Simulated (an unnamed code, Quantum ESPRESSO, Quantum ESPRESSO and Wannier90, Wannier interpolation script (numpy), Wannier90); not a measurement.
## PdPt: spin Hall conductivity from Wannier functions

Aim: the intrinsic spin Hall conductivity of PdPt and its change with filling.

Main program and level: Quantum ESPRESSO and Wannier90; PBE, plane waves, spinors with spin–orbit coupling; Wannier interpolation.

In doubt: a PseudoDojo file used here is known to give poor structures and forces, which bears on pressures, cells, forces and phonons.

## 1. The starting structure

The structure is trigonal, space group R-3m (No. 166). Conventional cell: a = 2.767 Å, b = 2.767 Å, c = 13.681 Å, α = 90.00°, β = 90.00°, γ = 120.00°. Nearest to Pd lie 6 Pd at 2.77 Å and 6 Pt at 2.78 Å. Nearest to Pt lie 6 Pt at 2.77 Å and 6 Pd at 2.78 Å. Farther neighbours are not listed.

The cell is taken from the Materials Project. The cell comes from a database of computed structures and need not be a phase that has been made.

## 2. SCF on spinors

A spin Hall current needs spin–orbit coupling here, so the states are spinors from the start. The run fixes the density and the energy scale for the windows of the Wannier step.

The input, scf.in:

```
&control
  calculation = 'scf', prefix = 'w', outdir = './tmp', pseudo_dir = './pseudo'
/
&system
  ibrav = 0, nat = 2, ntyp = 2
  ecutwfc = 71
  occupations = 'smearing', smearing = 'fd', degauss = 0.003675
  nbnd = 55
  noncolin = .true., lspinorb = .true.
/
&electrons
  conv_thr = 1e-09, mixing_beta = 0.4, mixing_mode = 'plain', electron_maxstep = 100
/
CELL_PARAMETERS angstrom
 1.38340130 0.79870711 4.56036687
 -1.38340130 0.79870711 4.56036687
 0.00000000 -1.59741422 4.56036687
ATOMIC_SPECIES
 Pd 1.0 Pd.upf
 Pt 1.0 Pt.upf
ATOMIC_POSITIONS crystal
 Pd 0.00000000 0.00000000 0.00000000
 Pt 0.50000000 0.50000000 0.50000000
K_POINTS automatic
 9 9 9 0 0 0
```

Run with:

```bash
$ OMP_NUM_THREADS=1 mpirun -n 4 pw.x -nk 4 -in scf.in > scf.out
```

What it wrote:

```text
[excerpt: banner, timings and solver notes left out]
Program PWSCF v.7.5 starts
     bravais-lattice index     =            0
     lattice parameter (alat)  =       9.1312  a.u.
     unit-cell volume          =     204.0250 (a.u.)^3
     number of atoms/cell      =            2
     number of atomic types    =            2
     number of electrons       =        36.00
     number of Kohn-Sham states=           55
     kinetic-energy cutoff     =      71.0000  Ry
     charge density cutoff     =     284.0000  Ry
     scf convergence threshold =      1.0E-09
     mixing beta               =       0.4000
     number of iterations used =            8  plain     mixing
     Exchange-correlation= PBE
                           (   1   4   3   4   0   0   0)
     Non magnetic calculation with spin-orbit
     celldm(1)=   9.131245  celldm(2)=   0.000000  celldm(3)=   0.000000
     celldm(4)=   0.000000  celldm(5)=   0.000000  celldm(6)=   0.000000
     crystal axes: (cart. coord. in units of alat)
               a(1) = (   0.286297   0.165294   0.943775 )
               a(2) = (  -0.286297   0.165294   0.943775 )
               a(3) = (   0.000000  -0.330587   0.943775 )
     reciprocal axes: (cart. coord. in units 2 pi/alat)
               b(1) = (  1.746437  1.008306  0.353191 )
               b(2) = ( -1.746437  1.008306  0.353191 )
               b(3) = (  0.000000 -2.016612  0.353191 )
     PseudoPot. # 1 for Pd read from file:
     ./pseudo/Pd.upf
     Pseudo is Norm-conserving + core correction, Zval = 18.0
     Generated using ONCVPSP code by D. R. Hamann
     PseudoPot. # 2 for Pt read from file:
     ./pseudo/Pt.upf
     Pseudo is Norm-conserving + core correction, Zval = 18.0
     Generated using ONCVPSP code by D. R. Hamann
     atomic species   valence    mass     pseudopotential
     Pd               18.00     1.00000     Pd( 1.00)
     Pt               18.00     1.00000     Pt( 1.00)
     12 Sym. Ops., with inversion, found
   Cartesian axes
     site n.     atom                  positions (alat units)
         1        Pd     tau(   1) = (   0.0000000   0.0000000   0.0000000  )
         2        Pt     tau(   2) = (   0.0000000   0.0000000   1.4156630  )
     number of k points=    85  Fermi-Dirac smearing, width (Ry)=  0.0037
                       cart. coord. in units 2pi/alat
        k(    1) = (   0.0000000   0.0000000   0.0000000), wk =   0.0013717
        k(    2) = (   0.0000000  -0.2240680   0.0392435), wk =   0.0082305
[... cut ...]
   -27.2112 -27.2112 -27.1773 -27.1773 -27.0765 -27.0765 -27.0053 -27.0053
    14.8370  14.8370  16.1927  16.1927  16.6033  16.6033  17.2178  17.2178
    17.9186  17.9186  18.6734  18.6734  19.0565  19.0565  19.4889  19.4889
    19.7031  19.7031  20.5112  20.5112  21.0755  21.0755  21.7773  21.7773
    34.4435  34.4435  35.3022  35.3022  36.9583  36.9583  38.3033  38.3033
    38.9129  38.9129  40.5740  40.5740  41.4770  41.4770  43.5079
          k = 0.0000 0.0000 0.4709 (  2040 PWs)   bands (ev):
   -76.9065 -76.9065 -62.7778 -62.7778 -42.1147 -42.1147 -31.5297 -31.5297
   -27.1614 -27.1614 -27.1011 -27.1011 -27.0110 -27.0110 -26.9468 -26.9468
    13.4242  13.4242  15.6492  15.6492  17.4062  17.4062  17.4933  17.4933
    18.1323  18.1323  18.5339  18.5339  18.5920  18.5920  18.9185  18.9185
    19.9125  19.9125  20.1627  20.1627  20.1951  20.1951  20.6554  20.6554
    33.8509  33.8509  36.0580  36.0580  37.4657  37.4657  39.6586  39.6586
    42.9646  42.9646  44.0352  44.0352  44.4978  44.4978  44.7952
          k =-0.0000 1.7925 0.1570 (  2049 PWs)   bands (ev):
   -76.9038 -76.9038 -62.7739 -62.7739 -42.1231 -42.1231 -31.5400 -31.5400
   -27.1545 -27.1545 -27.1340 -27.1340 -27.0368 -27.0368 -26.9666 -26.9666
    13.8924  13.8924  15.9667  15.9667  17.1582  17.1582  17.3179  17.3179
    17.8831  17.8831  18.5667  18.5667  18.7536  18.7536  19.0731  19.0731
    19.6894  19.6894  19.9529  19.9529  20.6252  20.6252  21.1014  21.1014
    34.6609  34.6609  35.7303  35.7303  37.8930  37.8930  39.3332  39.3332
    41.0936  41.0936  41.7729  41.7729  42.8780  42.8782  43.8036
     the Fermi energy is    21.3711 ev
!    total energy              =    -532.59476082 Ry
     estimated scf accuracy    <          6.5E-10 Ry
     smearing contrib. (-TS)   =      -0.00171218 Ry
     internal energy E=F+TS    =    -532.59304864 Ry
     The total energy is F=E-TS. E is the sum of the following terms:
     one-electron contribution =    -132.61560640 Ry
     hartree contribution      =      90.61738276 Ry
     xc contribution           =     -90.04342071 Ry
     ewald contribution        =    -400.55140430 Ry
     convergence has been achieved in  12 iterations
     XML data file, charge density, pseudopotentials, collected wavefunctions
     Called by init_run:
     Called by electrons:
     Called by c_bands:
     Called by *egterg:
     Called by h_psi:
                                        0.00s GPU  (     792 calls)
     General routines
     Parallel routines
=------------------------------------------------------------------------------=
   JOB DONE.
=------------------------------------------------------------------------------=
=------------------------------------------------------------------------------=
   JOB DONE.
=------------------------------------------------------------------------------=
```

Run time: 2 min. Hardware: 4 MPI ranks of AMD EPYC 7B13 (Zen 3), shared host; 8.2 min of CPU time.

Numbers from this step:

| Quantity | Value |
| --- | --- |
| Fermi energy | 21.37 eV |

The run, held to time reversal, converged; its Fermi energy lies at 21.37 eV on this program's zero.

## 3. States along a path

A path that lies mostly off the mesh serves as the test of the interpolation.

The input, bands.in:

```
&control
  calculation = 'bands', prefix = 'w', outdir = './tmp', pseudo_dir = './pseudo', verbosity = 'low'
/
&system
  ibrav = 0, nat = 2, ntyp = 2
  ecutwfc = 71
  occupations = 'smearing', smearing = 'fd', degauss = 0.003675
  nbnd = 55
  noncolin = .true., lspinorb = .true.
/
&electrons
  conv_thr = 1e-09, mixing_beta = 0.4, mixing_mode = 'plain', electron_maxstep = 100, diago_full_acc = .true.
/
CELL_PARAMETERS angstrom
 1.38340130 0.79870711 4.56036687
 -1.38340130 0.79870711 4.56036687
 0.00000000 -1.59741422 4.56036687
ATOMIC_SPECIES
 Pd 1.0 Pd.upf
 Pt 1.0 Pt.upf
ATOMIC_POSITIONS crystal
 Pd 0.00000000 0.00000000 0.00000000
 Pt 0.50000000 0.50000000 0.50000000
K_POINTS crystal_b
6
 0.00000000 0.00000000 0.00000000 10
 0.50000000 0.50000000 0.50000000 10
 0.81288376 0.18711624 0.50000000 10
 0.50000000 -0.18711624 0.18711624 10
 0.50000000 0.00000000 0.00000000 10
 0.00000000 0.00000000 0.00000000 10
```

Run with:

```bash
$ OMP_NUM_THREADS=1 mpirun -n 4 pw.x -nk 4 -in bands.in > bands.out
```

What it wrote:

```text
[excerpt: banner, timings and solver notes left out]
[banner, memory and clock lines left out]
     bravais-lattice index     =            0
     lattice parameter (alat)  =       9.1312  a.u.
     unit-cell volume          =     204.0250 (a.u.)^3
     number of atoms/cell      =            2
     number of atomic types    =            2
     number of electrons       =        36.00
     number of Kohn-Sham states=           55
     kinetic-energy cutoff     =      71.0000  Ry
     charge density cutoff     =     284.0000  Ry
     Exchange-correlation= PBE
[...]
-76.9066 -76.9066 -62.7775 -62.7775 -42.1151 -42.1151 -31.5304 -31.5304
   -27.3015 -27.3015 -27.0255 -27.0255 -26.9547 -26.9547 -26.9318 -26.9318
    12.4464  12.4464  15.2489  15.2489  17.2257  17.2257  17.8468  17.8468
    18.2613  18.2613  18.2702  18.2702  18.5393  18.5393  20.0246  20.0246
    20.0378  20.0378  21.1427  21.1427  21.4689  21.4689  21.5869  21.5869
    27.8087  27.8087  36.4192  36.4192  37.5755  37.5755  40.8001  40.8001
    41.6944  41.6944  41.7772  41.7772  42.2636  42.2636  42.4479
     XML data file, pseudopotentials, collected wavefunctions
                                        0.00s GPU  (     512 calls)
                                        0.00s GPU  (     512 calls)
```

The job ended after 42 s (4 MPI ranks; 2.8 min of CPU time).

## 4. Non-self-consistent run

This interface needs every point of a uniform mesh, without symmetry, and many empty states for the outer window.

The input, nscf.in:

```
&control
  calculation = 'nscf', prefix = 'w', outdir = './tmp', pseudo_dir = './pseudo', verbosity = 'low'
/
&system
  ibrav = 0, nat = 2, ntyp = 2
  ecutwfc = 71
  occupations = 'smearing', smearing = 'fd', degauss = 0.003675
  nbnd = 90
  noncolin = .true., lspinorb = .true.
  nosym = .true., noinv = .true.
/
&electrons
  conv_thr = 1e-09, mixing_beta = 0.4, mixing_mode = 'plain', electron_maxstep = 100, diago_full_acc = .true.
/
CELL_PARAMETERS angstrom
 1.38340130 0.79870711 4.56036687
 -1.38340130 0.79870711 4.56036687
 0.00000000 -1.59741422 4.56036687
ATOMIC_SPECIES
 Pd 1.0 Pd.upf
 Pt 1.0 Pt.upf
ATOMIC_POSITIONS crystal
 Pd 0.00000000 0.00000000 0.00000000
 Pt 0.50000000 0.50000000 0.50000000
K_POINTS crystal
216
 0.0000000000 0.0000000000 0.0000000000 0.00462963
 0.0000000000 0.0000000000 0.1666666667 0.00462963
 0.0000000000 0.0000000000 0.3333333333 0.00462963
 ... (the rest of the uniform mesh)
```

Run with:

```bash
$ OMP_NUM_THREADS=1 mpirun -n 4 pw.x -nk 4 -in nscf.in > nscf.out
```

What it wrote:

```text
[excerpt: banner, timings and solver notes left out]
[banner, memory and clock lines left out]
     bravais-lattice index     =            0
     lattice parameter (alat)  =       9.1312  a.u.
     unit-cell volume          =     204.0250 (a.u.)^3
     number of atoms/cell      =            2
     number of atomic types    =            2
     number of electrons       =        36.00
     number of Kohn-Sham states=           90
     kinetic-energy cutoff     =      71.0000  Ry
     charge density cutoff     =     284.0000  Ry
[...]
Dense  grid:    16463 G-vectors     FFT dimensions: (  50,  50,  50)
     The potential is recalculated from file :
     ./tmp/w.save/charge-density
     Starting wfcs are   38 randomized atomic wfcs +   52 random wfcs
     Band Structure Calculation
     End of band structure calculation
     Number of k-points >= 100: set verbosity='high' to print the bands.
     the Fermi energy is    21.3387 ev
     (compare with:    21.3711 eV, computed in scf)
     XML data file, pseudopotentials, collected wavefunctions
                                        0.00s GPU  (    1978 calls)
                                        0.00s GPU  (    1978 calls)
```

Elapsed: 5.5 min, on 4 MPI ranks.

## 5. The interface to Wannier90

Overlaps between neighbouring points give spreads and the position operator; the spin matrices serve the spin current.

The input, pw2wan.in:

```
&inputpp
  outdir = './tmp', prefix = 'w', seedname = 'w'
  write_mmn = .true., write_amn = .true., write_spn = .true., spn_formatted = .true.
/
```

Run with:

```bash
$ OMP_NUM_THREADS=1 mpirun -n 4 pw2wannier90.x -in pw2wan.in > pw2wannier90.out
```

What it wrote:

```text
[excerpt: banner, timings and solver notes left out]
[banner, memory and clock lines left out]
     Reading nscf_save data
     ./tmp/w.save/
     IMPORTANT: XC functional enforced from input :
     Exchange-correlation= PBE
                           (   1   4   3   4   0   0   0)
     Any further DFT definition will be discarded
     Please, verify this is what you really want
     Reading collected, re-writing distributed wavefunctions
      Spin CASE ( non-collinear )
  Wannier mode is: standalone
  -----------------
  *** Reading nnkp
  -----------------
[...]
0.000000    0.000000    0.000000  1  1  1    1.000000
[... cut ...]
  *** Compute  A projections
  Number of local k points =      216
  AMN calculated
  ---------------
  *** Compute  M
  ---------------
  Number of local k points =      216
  MMN calculated
  ------------------
  *** Compute  Spin
  ------------------
  Number of local k points =      216
  SPIN calculated
  *** Orbital terms are not computed
  *** SHC terms are not computed
  ----------------
  *** Write bands
  ----------------
  *** Plot info is not printed
  *** Parity info is not printed
  ------------
  *** Stop pp
  ------------
     Internal routines:
     Internal routines:
```

The job ended after 75 s (4 MPI ranks; 5 min of CPU time).

## 6. A variant

This run tests a mistake that is easy to make.

The input, w.win:

```
num_wann = 36
num_bands = 74
exclude_bands = 1-16
dis_win_max = 64.24
dis_froz_max = 45.43
dis_num_iter = 200
dis_conv_tol = 1e-7
dis_mix_ratio = 0.8
num_iter = 200
conv_tol = 1e-6
conv_window = 4
num_print_cycles = 50
guiding_centres = true
spinors = true
spn_formatted = true
write_u_matrices = true
begin projections
f=0.000000,0.000000,0.000000:s;p;d
f=0.500000,0.500000,0.500000:s;p;d
end projections
begin unit_cell_cart
ang
 1.38340130 0.79870711 4.56036687
 -1.38340130 0.79870711 4.56036687
 0.00000000 -1.59741422 4.56036687
end unit_cell_cart
begin atoms_frac
Pd 0.00000000 0.00000000 0.00000000
Pt 0.50000000 0.50000000 0.50000000
end atoms_frac
mp_grid = 6 6 6
begin kpoints
 0.0000000000 0.0000000000 0.0000000000
 0.0000000000 0.0000000000 0.1666666667
 0.0000000000 0.0000000000 0.3333333333
 ... (the rest of the uniform mesh)
end kpoints
```

Run with:

```bash
$ OMP_NUM_THREADS=1 wannier90.x w > wannier90_bad.out
```

What it wrote:

```text
[excerpt: banners, tables of k-points and intermediate centres left out]
                                    SYSTEM
                                    ------
                              Lattice Vectors (Ang)
                    a_1     1.383401   0.798707   4.560367
                    a_2    -1.383401   0.798707   4.560367
                    a_3     0.000000  -1.597414   4.560367
                   Unit Cell Volume:      30.23338  (Ang^3)
                        Reciprocal-Space Vectors (Ang^-1)
                    b_1     2.270919   1.311116   0.459260
                    b_2    -2.270919   1.311116   0.459260
                    b_3     0.000000  -2.622232   0.459260
 *----------------------------------------------------------------------------*
 |   Site       Fractional Coordinate          Cartesian Coordinate (Ang)     |
 +----------------------------------------------------------------------------+
 | pd   1   0.00000   0.00000   0.00000   |    0.00000   0.00000   0.00000    |
 | pt   1   0.50000   0.50000   0.50000   |    0.00000   0.00000   6.84055    |
 *----------------------------------------------------------------------------*
                                ------------
                                K-POINT GRID
[... cut ...]
 | The following shells are used:                       1,  2                 |
 +----------------------------------------------------------------------------+
 |                        Shell   # Nearest-Neighbours                        |
 |                        -----   --------------------                        |
 |                          1               2                                 |
 |                          2               6                                 |
 +----------------------------------------------------------------------------+
 | Completeness relation is fully satisfied [Eq. (B1), PRB 56, 12847 (1997)]  |
 +----------------------------------------------------------------------------+
 |                  b_k Vectors (Ang^-1) and Weights (Ang^2)                  |
 |                  ----------------------------------------                  |
 |            No.         b_k(x)      b_k(y)      b_k(z)        w_b           |
 |            ---        --------------------------------     --------        |
 +----------------------------------------------------------------------------+
 |                           b_k Directions (Ang^-1)                          |
 |                           -----------------------                          |
 |            No.           x           y           z                         |
 |            ---        --------------------------------                     |
 +----------------------------------------------------------------------------+
 Starting a new Wannier90 calculation ...
 Reading overlaps from w.mmn
 Reading projections from w.amn
 *------------------------------- DISENTANGLE --------------------------------*
 +----------------------------------------------------------------------------+
 |                              Energy  Windows                               |
 |                              ---------------                               |
 |                   Outer:   12.44644  to   64.24000  (eV)                   |
 |                   Inner:   12.44644  to   45.43000  (eV)                   |
 +----------------------------------------------------------------------------+
 ERROR AT K-POINT    1 THERE ARE 40 BANDS INSIDE THE INNER WINDOW AND ONLY36 TARGET BANDS
BANDS: (eV)  12.44644   12.44644   15.24894   15.24894   17.22575   17.22575   17.84681   17.84681   18.26132   18.26132
  18.27019   18.27019   18.53934   18.53934   20.02462   20.02462   20.03780   20.03780   21.14266   21.14266
  21.46888   21.46888   21.58687   21.58687   27.80869   27.80869   36.41925   36.41925   37.57547   37.57547
  40.80006   40.80006   41.69439   41.69439   41.77720   41.77720   42.26362   42.26362   42.44785   42.44785
  47.27274   47.27274   48.59766   48.59766   48.94751   48.94751   50.33451   50.33451   52.06174   52.06174
  52.37807   52.37807   53.01540   53.01540   53.70324   53.70324   56.46923   56.46923   56.62228   56.62228
  56.91661   56.91661   57.97462   57.97462   58.49587   58.49587   61.64989   61.64989   61.77258   61.77258
 Exiting.......
 dis_windows: More states in the frozen window than target WFs
 (rank: 0)
```

Hardware: 1 MPI rank.

The input was rejected at the start.

The program's message: “dis_windows: More states in the frozen window than target WFs”

The fault put into the input: more frozen states than functions.

Every frozen state needs a function of its own, and at some k-point this window holds more states than there are functions. The top of the frozen window has to come down.

(Continued in part 2 of 3.)

[Logs and program files are shortened in this print: banners, set-up blocks, solver, clock and traceback lines can be left out without a mark of their own.]

[Logs are printed without paths, hosts, clocks, repeated set-up lines and the standing remarks that a program may print on its own settings, such as how far it seeks lower states.]

[Hosts, paths, dates, database ids (printed as entryN), source tags and the programs' standing remarks are cut or masked in the printed files.]

[Where a cell is said to come from a database of computed structures, the database is the Materials Project.]

[Lattice constants of own cells that a recipe calls measured were typed without a cited source.]
